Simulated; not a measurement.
# Direct or indirect: NaScSe2 (R-3m)

```
CELL_PARAMETERS angstrom
1.95955 1.13135 6.90267
-1.95955 1.13135 6.90267
0.00000 -2.26269 6.90267
ATOMIC_POSITIONS crystal
Se 0.76042 0.76042 0.76042
Se 0.23958 0.23958 0.23958
Sc 0.50000 0.50000 0.50000
Na 0.00000 0.00000 0.00000
```

Method: PBEsol, independent particles, without spin-orbit coupling, line width 0.1 eV (Gaussian). The band structure gives a fundamental gap of 1.21 eV. The spectrum of vertical transitions near the edge:

```
E (eV)  Im ε, E ∥ xy  Im ε, E ∥ z
  0.72          0.00         0.00
  0.84          0.00         0.00
  0.96          0.00         0.00
  1.08          0.00         0.00
  1.20          0.00         0.00
  1.32          0.00         0.00
  1.44          0.00         0.00
  1.56          0.00         0.00
  1.68          0.00         0.00
  1.80          0.14         0.00
  1.92          1.80         0.03
  2.04          4.87         0.06
  2.16          6.88         0.15
  2.28          8.77         0.77
  2.40         12.35         2.34
  2.52         16.73         5.13
  2.64         16.40         6.77
  2.76         11.36         6.46
  2.88          7.42         5.60
  3.00          5.59         5.05
  3.12          4.65         4.81
```

(1) Is the gap direct or indirect, and about where do vertical transitions set in?

Results:

(1) Indirect, by the band path, whose least direct gap is 1.90 eV. The curves fit this: they stay near zero above 1.21 eV and rise only from about 1.9 eV, though a forbidden direct transition would look alike. Lines are broadened by 0.1 eV, which spreads the edge, and phonons, which would give weak absorption from the fundamental gap up, are left out.

Measured cost of the runs behind these results (PBEsol, NaScSe2, 4 atoms, k-mesh 7×7×7, cutoff 420 eV), all on 4 threads of Intel Xeon at 2.50GHz (Skylake/Cascade Lake), shared host:

| run | dense mesh | wall time |
| --- | --- | --- |
| SCF and bands | – | 6.4 s |
| SCF and optical response | 8×8×8 | 1.9 min |

[Logs are printed without paths, hosts, clocks, repeated set-up lines and the standing remarks that a program may print on its own settings, such as how far it seeks lower states.]
